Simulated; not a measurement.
# Collinear magnetic orders of Mn2As

Does Mn2As prefer parallel or opposed moments?

Method: PBEsol; plane-wave spin-polarised DFT, collinear, default PAW files, self-consistent single point.

Most raw output is cut from this account.

**1. Set-up**

Symmetry: P4/nmm, No. 129, tetragonal system. Conventional cell: a = 3.769 Å, b = 3.769 Å, c = 6.278 Å, α = 90.00°, β = 90.00°, γ = 90.00°. Nearest to Mn lie 4 As at 2.51 Å and 8 Mn at 2.67 to 2.80 Å. Nearest to Mn lie 5 As at 2.54 to 2.70 Å and 4 Mn at 2.80 Å. As has 9 Mn at 2.51 to 2.70 Å nearest. Farther neighbours are not listed.

Coordinates:

```cif
data_structure
_symmetry_space_group_name_H-M 'P4/nmm:1'
_symmetry_Int_Tables_number 129
_cell_length_a 3.7690
_cell_length_b 3.7690
_cell_length_c 6.2780
_cell_angle_alpha 90.000
_cell_angle_beta 90.000
_cell_angle_gamma 90.000
_cell_volume 89.18
loop_
_atom_site_label
_atom_site_type_symbol
_atom_site_symmetry_multiplicity
_atom_site_Wyckoff_symbol
_atom_site_fract_x
_atom_site_fract_y
_atom_site_fract_z
_atom_site_occupancy
Mn1 Mn 2 a 0.00000 0.00000 0.00000 1
Mn2 Mn 2 c 0.50000 0.00000 0.67000 1
As1 As 2 c 0.50000 0.00000 0.26500 1
```

**2. Run 1 (ferro ++++)**

The density is converged from the given moments; the state reached depends on that start.

All moments start parallel, the simplest order.

Contents of input.yaml:

```yaml
crystal:
  lattice:
    - [3.769, 0.0, 0.0]
    - [0.0, 3.769, 0.0]
    - [0.0, 0.0, 6.278]
  atoms:
    - { symbol: Mn, position: [0.0, 0.0, 0.0], spin: 3.5 }
    - { symbol: Mn, position: [0.5, 0.5, 0.0], spin: 3.5 }
    - { symbol: Mn, position: [0.5, 0.0, 0.67], spin: 3.5 }
    - { symbol: Mn, position: [0.0, 0.5, 0.33], spin: 3.5 }
    - { symbol: As, position: [0.5, 0.0, 0.265] }
    - { symbol: As, position: [0.0, 0.5, 0.735] }
magnetization:
  spin_polarized: true
kpoints:
  mp_grid: { grid: [10, 10, 6] }
hamiltonian:
  xc: pbesol
scf:
  occupations: { method: fermi_dirac, width: 0.1 }
  lower_state_search: "off"
checkpoint:
  write: ground.run
  compress: false
  write_wavefunctions: false
  write_every: 100000
```

Run with:

```bash
$ dft run input.yaml --threads 8 --pin off --max-ram 15360MiB --backend cpu --events-out ev --progress --plain --runs-dir out
```

The job ended after 12 s (8 threads of Arm Neoverse V2, shared host; peak memory 0.97 GiB; 88 s of CPU time).

Site moment by atom:

```
atom  site moment (μB)
 Mn1              1.99
 Mn2              1.99
 Mn3              3.24
 Mn4              3.24
 As5             -0.10
 As6             -0.10
```

The run ends ferromagnetic, with moments up to 3.24 μB.

**3. Run 2 (antiferro +−+−)**

Opposed moments come next; the k mesh has the same density, so that energies compare.

input.yaml, the sections that differ from step 2:

```yaml
crystal:
  lattice:
    - [3.769, 0.0, 0.0]
    - [0.0, 3.769, 0.0]
    - [0.0, 0.0, 6.278]
  atoms:
    - { symbol: Mn, position: [0.0, 0.0, 0.0], spin: 3.5 }
    - { symbol: Mn, position: [0.5, 0.5, 0.0], spin: -3.5 }
    - { symbol: Mn, position: [0.5, 0.0, 0.67], spin: 3.5 }
    - { symbol: Mn, position: [0.0, 0.5, 0.33], spin: -3.5 }
    - { symbol: As, position: [0.5, 0.0, 0.265] }
    - { symbol: As, position: [0.0, 0.5, 0.735] }
output:
  write_density: true
  write_potential: true
  elf: true
  volumetric_format: npy
# magnetization, kpoints, hamiltonian, scf, checkpoint: as in step 2
```

Wall time 46 s (8 threads); peak memory 1.4 GiB; 5.9 min of CPU time.

Site moment by atom:

| atom | site moment (μB) |
| --- | --- |
| Mn1 | 2.14 |
| Mn2 | -2.14 |
| Mn3 | 3.32 |
| Mn4 | -3.32 |
| As5 | -0.01 |
| As6 | 0.01 |

The run ends antiferromagnetic, with moments up to 3.32 μB, 13.2 meV an atom below the first run in free energy.

Spin density in the ac plane at fractional y = 0.000, with atoms of Mn and As within 0.2 Å of it.

Ten even steps from '0' (0.0 e/Å³) to '9' (6.0 e/Å³), each cell a mean:
```
42100000000013
10000000000001
00000000000000
00000000000000
00000000000000
00000123200000
00000268510000
00000279610000
00000135310000
00000011100000
00000000000000
00000000000000
00000000000000
00000000000000
00000000000000
00000000000000
00000000000000
00000000000000
00000000000000
00000000000000
10000000000000
32000000000012
64100000000024
```
Columns run along a (3.8 Å), rows up along c (6.3 Å). Atoms in or near the plane, at fractional coordinates: Mn at (0.00, 0.00), Mn at (0.50, 0.67), As at (0.50, 0.26).

Valence density in the ac plane at fractional y = 0.000, with atoms of Mn and As within 0.2 Å of it. It is the smooth field of the valence electrons, not physical close to the nuclei.

Ten steps, logarithmic in the rise over the least value, from '0' (0 e/Å³) to '9' (29 e/Å³), each cell a mean:
```
98521000001368
76411000001246
33210000001123
11111111111111
00011233321000
00012467642000
00013689852100
00013699863000
00012578742000
00001355431000
00000122210000
00000111110000
00001111110000
00001223221000
00012355431100
00012588752100
00113699852100
00113689752110
11112356532111
22111233221112
65311111111235
87521111111368
98621000001369
```
Columns run along a (3.8 Å), rows up along c (6.3 Å). Atoms in or near the plane, at fractional coordinates: Mn at (0.00, 0.00), Mn at (0.50, 0.67), As at (0.50, 0.26).

ELF in the ac plane at fractional y = 0.000, with atoms of Mn and As within 0.2 Å of it. It is the smooth field of the valence electrons, not physical close to the nuclei.

Values, 23 rows by 14 columns, each cell a mean:
```
0.83 0.73 0.48 0.19 0.16 0.23 0.27 0.27 0.26 0.21 0.15 0.26 0.55 0.77
0.62 0.53 0.33 0.18 0.21 0.27 0.28 0.28 0.28 0.26 0.19 0.21 0.38 0.56
0.29 0.26 0.21 0.23 0.28 0.27 0.23 0.22 0.24 0.28 0.27 0.21 0.22 0.27
0.15 0.17 0.23 0.29 0.26 0.19 0.17 0.17 0.17 0.21 0.28 0.28 0.21 0.17
0.20 0.23 0.28 0.26 0.19 0.21 0.30 0.33 0.27 0.19 0.20 0.28 0.27 0.22
0.23 0.24 0.24 0.18 0.21 0.42 0.62 0.68 0.57 0.35 0.19 0.19 0.24 0.24
0.20 0.21 0.18 0.15 0.29 0.58 0.80 0.85 0.75 0.50 0.24 0.15 0.19 0.21
0.16 0.16 0.15 0.15 0.32 0.62 0.84 0.88 0.79 0.54 0.26 0.13 0.15 0.16
0.12 0.13 0.13 0.13 0.25 0.50 0.71 0.76 0.66 0.43 0.21 0.12 0.13 0.13
0.10 0.11 0.13 0.13 0.17 0.30 0.46 0.50 0.42 0.26 0.15 0.13 0.12 0.11
0.09 0.11 0.14 0.17 0.17 0.18 0.21 0.23 0.20 0.17 0.17 0.16 0.13 0.10
0.09 0.12 0.18 0.27 0.33 0.35 0.35 0.35 0.35 0.35 0.32 0.24 0.16 0.11
0.11 0.14 0.23 0.40 0.54 0.62 0.65 0.65 0.64 0.60 0.51 0.34 0.20 0.13
0.13 0.18 0.31 0.52 0.63 0.68 0.69 0.69 0.69 0.67 0.62 0.46 0.27 0.16
0.15 0.22 0.38 0.56 0.62 0.62 0.53 0.49 0.56 0.63 0.62 0.51 0.33 0.19
0.19 0.26 0.43 0.57 0.59 0.46 0.25 0.21 0.30 0.51 0.60 0.54 0.39 0.24
0.22 0.30 0.46 0.58 0.57 0.37 0.18 0.22 0.20 0.44 0.59 0.55 0.42 0.27
0.21 0.28 0.45 0.58 0.59 0.42 0.20 0.17 0.25 0.48 0.59 0.55 0.40 0.26
0.15 0.19 0.32 0.53 0.60 0.56 0.43 0.39 0.47 0.58 0.59 0.47 0.28 0.18
0.22 0.20 0.21 0.37 0.53 0.58 0.56 0.55 0.57 0.58 0.51 0.30 0.20 0.21
0.52 0.44 0.28 0.21 0.35 0.49 0.52 0.52 0.52 0.47 0.31 0.20 0.32 0.47
0.79 0.70 0.44 0.18 0.19 0.33 0.40 0.41 0.39 0.30 0.17 0.24 0.51 0.73
0.89 0.79 0.53 0.20 0.14 0.24 0.29 0.30 0.28 0.21 0.13 0.28 0.61 0.83
```
Columns run along a (3.8 Å), rows up along c (6.3 Å). Atoms in or near the plane, at fractional coordinates: Mn at (0.00, 0.00), Mn at (0.50, 0.67), As at (0.50, 0.26).

**4. Start 3: antiferro q=(1/2,1/2,1/2) +−+−+−+−**

Wavevectors q are in fractions of the reciprocal vectors of the first cell as typed.

The cell is doubled to 12 atoms to hold this order.

input.yaml, the sections that differ from step 3:

```yaml
crystal:
  lattice:
    - [7.538, 0.0, 0.0]
    - [3.769, 3.769, 0.0]
    - [3.769, 0.0, 6.278]
  atoms:
    - { symbol: Mn, position: [0.0, 0.0, 0.0], spin: 3.5 }
    - { symbol: Mn, position: [0.5, 0.0, 0.0], spin: -3.5 }
    - { symbol: Mn, position: [0.0, 0.5, 0.0], spin: 3.5 }
    - { symbol: Mn, position: [0.5, 0.5, 0.0], spin: -3.5 }
    - { symbol: Mn, position: [0.915, 0.0, 0.67], spin: 3.5 }
    - { symbol: Mn, position: [0.415, 0.0, 0.67], spin: -3.5 }
    - { symbol: Mn, position: [0.585, 0.5, 0.33], spin: 3.5 }
    - { symbol: Mn, position: [0.085, 0.5, 0.33], spin: -3.5 }
    - { symbol: As, position: [0.1175, 0.0, 0.265] }
    - { symbol: As, position: [0.6175, 0.0, 0.265] }
    - { symbol: As, position: [0.3825, 0.5, 0.735] }
    - { symbol: As, position: [0.8825, 0.5, 0.735] }
kpoints:
  mp_grid: { grid: [9, 9, 9] }
# magnetization, hamiltonian, scf, checkpoint: as in step 3
# output: removed
```

Wall time 54 s (8 threads); peak memory 3.3 GiB.

Site moment by atom:

| atom | site moment (μB) |
| --- | --- |
| Mn1 | 2.16 |
| Mn2 | -2.16 |
| Mn3 | 2.16 |
| Mn4 | -2.16 |
| Mn5 | 3.36 |
| Mn6 | -3.36 |
| Mn7 | 3.36 |
| Mn8 | -3.36 |
| As9 | -0.01 |
| As10 | 0.01 |
| As11 | -0.01 |
| As12 | 0.01 |

The run ends antiferromagnetic, with moments up to 3.36 μB, 4.60 meV an atom above the first run in free energy.

**5. Order 4, typed as antiferro q=(0,1/2,0) +−+−+−+−**

The cell is doubled to 12 atoms to hold this order.

This run holds the same structure in another cell (a 7.538 → 3.769 Å, b 5.330 → 7.538 Å, c 7.322 → 6.278 Å, α 68.7 → 90.0°, β 59.0 → 90.0°, γ 45.0 → 90.0°).

input.yaml, the sections that differ from step 4:

```yaml
crystal:
  lattice:
    - [3.769, 0.0, 0.0]
    - [0.0, 7.538, 0.0]
    - [0.0, 0.0, 6.278]
  atoms:
    - { symbol: Mn, position: [0.0, 0.0, 0.0], spin: 3.5 }
    - { symbol: Mn, position: [0.0, 0.5, 0.0], spin: -3.5 }
    - { symbol: Mn, position: [0.5, 0.25, 0.0], spin: 3.5 }
    - { symbol: Mn, position: [0.5, 0.75, 0.0], spin: -3.5 }
    - { symbol: Mn, position: [0.5, 0.0, 0.67], spin: 3.5 }
    - { symbol: Mn, position: [0.5, 0.5, 0.67], spin: -3.5 }
    - { symbol: Mn, position: [0.0, 0.25, 0.33], spin: 3.5 }
    - { symbol: Mn, position: [0.0, 0.75, 0.33], spin: -3.5 }
    - { symbol: As, position: [0.5, 0.0, 0.265] }
    - { symbol: As, position: [0.5, 0.5, 0.265] }
    - { symbol: As, position: [0.0, 0.25, 0.735] }
    - { symbol: As, position: [0.0, 0.75, 0.735] }
kpoints:
  mp_grid: { grid: [10, 5, 6] }
# magnetization, hamiltonian, scf, checkpoint: as in step 4
```

It took 22 s on 8 threads; peak memory 2.8 GiB.

The run ends antiferromagnetic, with moments up to 3.31 μB, 9.50 meV an atom above the first run in free energy.

**6. Start 5: antiferro q=(0,1/2,1/2) +−+−−++−**

The cell is doubled to 12 atoms to hold this order.

This run holds the same structure in another cell (c 6.278 → 7.322 Å, α 90.0 → 59.0°).

input.yaml, the sections that differ from step 5:

```yaml
crystal:
  lattice:
    - [3.769, 0.0, 0.0]
    - [0.0, 7.538, 0.0]
    - [0.0, 3.769, 6.278]
  atoms:
    - { symbol: Mn, position: [0.0, 0.0, 0.0], spin: 3.5 }
    - { symbol: Mn, position: [0.0, 0.5, 0.0], spin: -3.5 }
    - { symbol: Mn, position: [0.5, 0.25, 0.0], spin: 3.5 }
    - { symbol: Mn, position: [0.5, 0.75, 0.0], spin: -3.5 }
    - { symbol: Mn, position: [0.5, 0.665, 0.67], spin: -3.5 }
    - { symbol: Mn, position: [0.5, 0.165, 0.67], spin: 3.5 }
    - { symbol: Mn, position: [0.0, 0.085, 0.33], spin: 3.5 }
    - { symbol: Mn, position: [0.0, 0.585, 0.33], spin: -3.5 }
    - { symbol: As, position: [0.5, 0.8675, 0.265] }
    - { symbol: As, position: [0.5, 0.3675, 0.265] }
    - { symbol: As, position: [0.0, 0.8825, 0.735] }
    - { symbol: As, position: [0.0, 0.3825, 0.735] }
kpoints:
  mp_grid: { grid: [9, 5, 6] }
# magnetization, hamiltonian, scf, checkpoint: as in step 5
```

Elapsed: 21 s, on 8 threads; peak memory 2.5 GiB; 2.6 min of CPU time.

The run ends antiferromagnetic, with moments up to 3.36 μB, 9.18 meV an atom above the first run in free energy.

**7. Start 6: antiferro q=(0,0,1/2) +−+−+−−+**

The cell is doubled to 12 atoms to hold this order.

This run holds the same structure in another cell (b 7.538 → 3.769 Å, c 7.322 → 12.556 Å, α 59.0 → 90.0°).

input.yaml, the sections that differ from step 6:

```yaml
crystal:
  lattice:
    - [3.769, 0.0, 0.0]
    - [0.0, 3.769, 0.0]
    - [0.0, 0.0, 12.556]
  atoms:
    - { symbol: Mn, position: [0.0, 0.0, 0.0], spin: 3.5 }
    - { symbol: Mn, position: [0.0, 0.0, 0.5], spin: -3.5 }
    - { symbol: Mn, position: [0.5, 0.5, 0.0], spin: 3.5 }
    - { symbol: Mn, position: [0.5, 0.5, 0.5], spin: -3.5 }
    - { symbol: Mn, position: [0.5, 0.0, 0.335], spin: 3.5 }
    - { symbol: Mn, position: [0.5, 0.0, 0.835], spin: -3.5 }
    - { symbol: Mn, position: [0.0, 0.5, 0.165], spin: -3.5 }
    - { symbol: Mn, position: [0.0, 0.5, 0.665], spin: 3.5 }
    - { symbol: As, position: [0.5, 0.0, 0.1325] }
    - { symbol: As, position: [0.5, 0.0, 0.6325] }
    - { symbol: As, position: [0.0, 0.5, 0.3675] }
    - { symbol: As, position: [0.0, 0.5, 0.8675] }
kpoints:
  mp_grid: { grid: [10, 10, 3] }
# magnetization, hamiltonian, scf, checkpoint: as in step 6
```

Wall time 11 s (8 threads); peak memory 1.9 GiB; 83 s of CPU time.

The run ends antiferromagnetic, with moments up to 3.39 μB, 70.1 meV an atom below the first run in free energy.

**8. The states side by side**

Lowest of the starts tried; no proof of the ground state. Ranking, by row:

| typed order | final state | order kept | energy over the lowest (meV an atom) | energy (meV a magnetic atom) | largest moment (μB) | net moment (μB a cell) | atoms |
| --- | --- | --- | --- | --- | --- | --- | --- |
| antiferro q=(0,0,1/2) +-+-+--+ | antiferromagnetic | yes | 0 | 0 | 3.395 | 0 | 12 |
| antiferro +-+- | antiferromagnetic | yes | 56.84 | 85.26 | 3.321 | 0 | 6 |
| ferro ++++ | ferromagnetic | yes | 70.05 | 105.1 | 3.242 | 10.61 | 6 |
| antiferro q=(1/2,1/2,1/2) +-+-+-+- | antiferromagnetic | yes | 74.65 | 112 | 3.358 | 0 | 12 |
| antiferro q=(0,1/2,1/2) +-+--++- | antiferromagnetic | yes | 79.23 | 118.8 | 3.36 | 0 | 12 |
| antiferro q=(0,1/2,0) +-+-+-+- | antiferromagnetic | yes | 79.55 | 119.3 | 3.312 | 0 | 12 |

**9. Summary of results**

```yaml
lowest_state_found: antiferromagnetic (typed antiferro q=(0,0,1/2) +−+−+−−+)
largest_site_moment_in_that_state: 3.39 μB
net_moment_a_cell_in_that_state: 0 μB
next_state: antiferromagnetic, 85.3 meV a magnetic atom higher
```

Of the runs that finished, the antiferromagnetic state from the start «antiferro q=(0,0,1/2) +−+−+−−+» lies lowest, with moments up to 3.39 μB, 85 meV a magnetic atom below the next, another antiferromagnetic state. The moment on Mn1 and its copies runs from 1.95 to 2.36 μB over the orders, so it hangs on the order, and a model of rigid spins is rough.

To bear in mind: The k meshes of the cells are not all equivalent, which blurs small differences. Only free energies at a smearing of 0.1 eV are compared; with states at the Fermi level the differences shift at zero width. Only 6 distinct end states were reached, which is no proof of the ground state: further patterns and wavevectors are not in the ranking. The cell is a database entry; whether it is the phase that this substance takes at low temperature was not checked, so the results belong to this structure alone. The program's own search for lower states was off in the run that this rests on.

[Logs and program files are shortened in this print: banners, set-up blocks, solver, clock and traceback lines can be left out without a mark of their own.]

[Logs are printed without paths, hosts, clocks, repeated set-up lines and the standing remarks that a program may print on its own settings, such as how far it seeks lower states.]

[Hosts, paths, dates, database ids (printed as entryN), source tags and the programs' standing remarks are cut or masked in the printed files.]

[Where a cell is said to come from a database of computed structures, the database is the Materials Project.]
